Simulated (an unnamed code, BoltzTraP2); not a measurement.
# Carriers in Bi2Se3, part 3 of 3

How do electrons and holes move in Bi2Se3? Find the band edges, their curvature and the transport coefficients against doping.

unnamed code; DFT PBEsol, scalar-relativistic, plane waves, PAW.

So far, gap on the ground-state mesh (eV): step 2 (a first look on a coarse mesh) 0.144; step 3 (relaxing the atoms, k-mesh 12×12×12, smearing width 0.01 eV) 0.127; step 7 (k-mesh 12×12×12, smearing width 0.01 eV, other band count) 0.127.

## Step 9: The same bands in BoltzTraP2

BoltzTraP2 reads the same dense bands, as an independent check.

This step: DFT PBEsol, scalar-relativistic, plane waves, PAW; rigid bands, constant relaxation time (BoltzTraP2 26.3.1).

Command:

```bash
$ btp2 -vv -n 4 interpolate -m 5 -e -0.1 -E 0.1 boltztrap.boltztrap
$ btp2 -vv -n 4 integrate interpolation.bt2 250:800:250
```

Numbers of over 12 decimals in the logs are rounded to 6 here.

Log:

```text
[... loader messages cut ...]
INFO    │ successfully loaded a VASP calculation
INFO    │ Fermi energy: 0.330345
INFO    │ Number of independent second-order linear response tensors: 2
INFO    │ Nvalence (before BANDANA) = 78.0
INFO    │ BANDANA output
INFO    │ 30 0.126058 0.247384 True
INFO    │ 31 0.149491 0.256853 True
INFO    │ 32 0.164607 0.258206 True
INFO    │ 33 0.175912 0.269607 True
INFO    │ 34 0.190974 0.269607 True
INFO    │ 35 0.211162 0.280109 True
INFO    │ 36 0.246129 0.292941 True
INFO    │ 37 0.260799 0.306135 True
INFO    │ 38 0.276668 0.328007 True
INFO    │ 39 0.332682 0.412976 True
INFO    │ 40 0.367675 0.425775 True
INFO    │ 41 0.377672 0.442758 True
INFO    │ 42 0.401581 0.480296 True
INFO    │ 43 0.415499 0.492522 True
INFO    │ 44 0.415499 0.507641 True
INFO    │ Nvalence (after BANDANA chops off low and high lying bands) = 18.0
INFO    │ there are 580 irreducible k points in the input
INFO    │ 2900 irreducible k points have been requested
INFO    │ 12 unique rotations
INFO    │ 34800 total k points in the sphere
INFO    │ 3038 irreducible k points have been generated
INFO    │ the interpolation took 0.997 s
INFO    │ about to save the results to <dir>
INFO    │ saving the results took 0.183 s
INFO    │ successfully loaded a BT2 calculation
INFO    │ Fermi energy: 0.330345
INFO    │ sucessfully loaded interpolation.bt2
INFO    │ rebuilding the bands took 1.61 s
INFO    │ computing the DOS took 1.46 s
INFO    │ smoothing the DOS took 0.000612 s
INFO    │ Temperatures: [250. 500. 750.]
INFO    │ Fermi level from DFT: 0.330345
INFO    │ Refined Fermi level: 0.330372
INFO    │ Intrinsic chemical potential for each T: [0.33051733 0.331038   0.33201151]
INFO    │ Chemical potentials: [0.14804576 0.14844126 0.14883676 0.14923226 0.14962776 0.15002326
INFO    │  ...
INFO    │ computing the FD moments took 0.238 s
INFO    │ trace output file: interp
```

It took 7.8 s on 4 threads of Arm Neoverse V2, shared host; peak memory 1.8 GiB; 11 s of CPU time.

Resolved: 1.6 or more steps of the interpolation mesh to the thermal or Fermi wavevector, and some 400 points in the thermal shell; interpolated between the rows of .condtens and .halltens to the stated doping; y agrees with x. Transport, by row:

```tsv
T (K)	doping (cm^-3, + holes)	mu - E_VBM (eV)	S x (uV/K)	S z (uV/K)	sigma/tau x (1/(Ω m s))	sigma/tau z (1/(Ω m s))	kappa_e/tau x (W/(m K s))	kappa_e/tau z (W/(m K s))	R_H xyz, B along z (cm³/C)	resolved by the mesh
250	-1.00e21	0.8753	-31.6	-55.8	9.01e19	4.10e19	5.23e14	2.22e14	-0.00161	yes
250	-3.00e20	0.6525	-27.6	-15.3	3.35e19	3.54e18	1.93e14	2.65e13	-0.013	yes
250	-1.00e20	0.4818	-22.7	-19.9	1.44e19	3.01e18	8.51e13	1.71e13	-0.0522	yes
250	-3.00e19	0.3459	-58.4	-33.1	5.78e18	1.66e18	2.76e13	9.96e12	-0.186	no
250	-1.00e19	0.2553	-59.9	-56.3	2.31e18	9.24e17	1.16e13	4.97e12	-0.581	no
250	-1.00e18	0.148	-178.7	-166.7	2.78e17	1.68e17	1.51e12	7.54e11	-6.15	no
250	1.00e18	-0.0071	235.4	208.1	1.64e17	1.53e17	1.05e12	7.39e11	6.16	no
250	1.00e19	-0.0885	118.2	81.1	1.27e18	8.96e17	9.68e12	5.33e12	0.599	no
250	3.00e19	-0.145	113.6	71.5	3.41e18	1.66e18	2.55e13	1.29e13	0.189	yes
250	1.00e20	-0.214	98.7	107	1.10e19	3.97e18	7.02e13	3.29e13	0.0524	yes
250	3.00e20	-0.2807	69.3	95.6	2.78e19	1.25e19	1.59e14	7.21e13	0.0148	yes
250	1.00e21	-0.3914	28.9	39.5	6.59e19	3.98e19	3.78e14	2.34e14	0.00178	yes
500	-1.00e21	0.8666	-55.2	-96.2	8.72e19	3.91e19	1.04e15	3.82e14	-0.0016	yes
500	-3.00e20	0.6443	-52.4	-84.1	3.26e19	4.39e18	4.14e14	1.04e14	-0.0126	yes
500	-1.00e20	0.4699	-71.1	-38.6	1.38e19	2.82e18	1.68e14	3.34e13	-0.0525	yes
500	-3.00e19	0.3283	-105.5	-66.4	5.12e18	1.54e18	6.17e13	1.69e13	-0.196	yes
500	-1.00e19	0.2331	-146.2	-107.4	2.00e18	7.86e17	2.47e13	8.27e12	-0.617	yes
500	-1.00e18	0.1136	-178	-122.4	3.55e17	1.85e17	1.66e13	7.98e12	-3.3	no
500	1.00e18	0.0533	138.4	153.7	2.58e17	1.59e17	2.22e13	1.01e13	-0.0875	no
500	1.00e19	-0.0425	267.5	221.7	1.15e18	6.72e17	2.32e13	1.42e13	0.556	yes
500	3.00e19	-0.104	223.6	198.9	3.17e18	1.57e18	4.93e13	3.21e13	0.182	yes
500	1.00e20	-0.1802	173.4	189.8	9.64e18	4.26e18	1.18e14	7.04e13	0.0497	yes
500	3.00e20	-0.26	121.4	152	2.51e19	1.23e19	2.66e14	1.48e14	0.0137	yes
500	1.00e21	-0.3802	67.5	91.9	6.23e19	3.88e19	7.34e14	5.00e14	0.00171	yes
750	-1.00e21	0.8511	-75.5	-124.3	8.48e19	3.75e19	1.52e15	5.38e14	-0.00157	yes
750	-3.00e20	0.6257	-84.4	-155.4	3.19e19	5.77e18	6.45e14	2.09e14	-0.0124	yes
750	-1.00e20	0.4488	-108.2	-83.1	1.33e19	2.71e18	2.53e14	7.16e13	-0.0516	yes
750	-3.00e19	0.3003	-150.9	-101.8	4.84e18	1.38e18	9.99e13	2.96e13	-0.193	yes
750	-1.00e19	0.2012	-176.8	-111.6	2.01e18	7.16e17	7.40e13	2.87e13	-0.516	yes
750	-1.00e18	0.1197	-71.6	18.2	1.02e18	4.44e17	1.08e14	4.60e13	-0.721	no
750	1.00e18	0.0977	8.8	94.6	9.41e17	4.35e17	1.17e14	4.94e13	-0.545	no
750	1.00e19	0.0295	250	280.8	1.25e18	6.54e17	1.03e14	4.69e13	0.152	yes
750	3.00e19	-0.0412	288.8	301.2	2.80e18	1.46e18	8.95e13	5.46e13	0.146	yes
750	1.00e20	-0.132	232.3	260.3	8.35e18	4.25e18	1.59e14	1.09e14	0.0451	yes
750	3.00e20	-0.2267	169.3	207.6	2.22e19	1.20e19	3.71e14	2.50e14	0.0124	yes
750	1.00e21	-0.3577	110.5	146.9	5.84e19	3.83e19	1.05e15	7.85e14	0.00151	yes
```

## Step 10: Results

```
gap                                                      : 0.127 eV, direct
valence-band maximum                                     : Γ
conduction-band minimum                                  : Γ
electron masses (mₑ)                                     : 0.0873, 0.0898, 0.0898
hole masses (mₑ)                                         : 0.0869, 0.151, 0.151
Seebeck coefficient at 300 K, n-type 1e19 cm⁻³ (x, y, z) : -91, -91, -64 µV/K
Seebeck coefficient at 300 K, p-type 1e19 cm⁻³ (x, y, z) : 154, 154, 104 µV/K
```

What this shows: Bi2Se3 has a direct gap of 0.13 eV at this level, from Γ to Γ, with conductivity masses of 0.089 mₑ (from the curvature) for electrons and 0.12 mₑ for holes. The conduction valley is nearly isotropic. It turns non-parabolic quickly (3.6 per eV), so the mass rises with filling. At 1e20 cm⁻³ and 300 K the power factor over τ is larger for holes, by a factor of 6.4; equal relaxation times are assumed, which favours heavy bands. At low doping and high temperature, carriers excited across this gap cut the Seebeck coefficient and raise the Lorenz number. In a two-band k·p picture mₑ/m* = 1 + E_P/E_g, which gives a Kane energy of 1 eV: the mass scales with the gap, so a level that opens the gap makes the electrons heavier. Semilocal functionals usually give gaps that are too small, and light masses that are too light along with them. Spin–orbit coupling is left out, which can shift and split bands of the heavier elements. If the crystal is layered, the relaxed spacing and all that follows from it lack the dispersion forces that bind the layers.

Computed beside measured:

```
                                       quantity  measured           PBEsol
                      band gap (least gap) (eV)      0.35  0.13 (-0.22 eV)
effective mass (band mass at the minimum) (m_e)      0.19   0.09 (-53.2 %)
```

Measured values from arxiv:1602.05854 (2016) and arxiv:1304.6768 (2013).

**Verdict.** The band gap is off by -0.22 eV. Spin-orbit coupling, left out here, can change the gap with such heavy elements. Zero-point and thermal motion shift the measured gap. The effective mass is off by -53.2 %.

[Launcher and loader lines and one remark on files are left out of these logs.]

[Logs are printed without paths, hosts, clocks, repeated set-up lines and the standing remarks that a program may print on its own settings, such as how far it seeks lower states.]

[Hosts, paths, dates, database ids (printed as entryN), source tags and the programs' standing remarks are cut or masked in the printed files.]
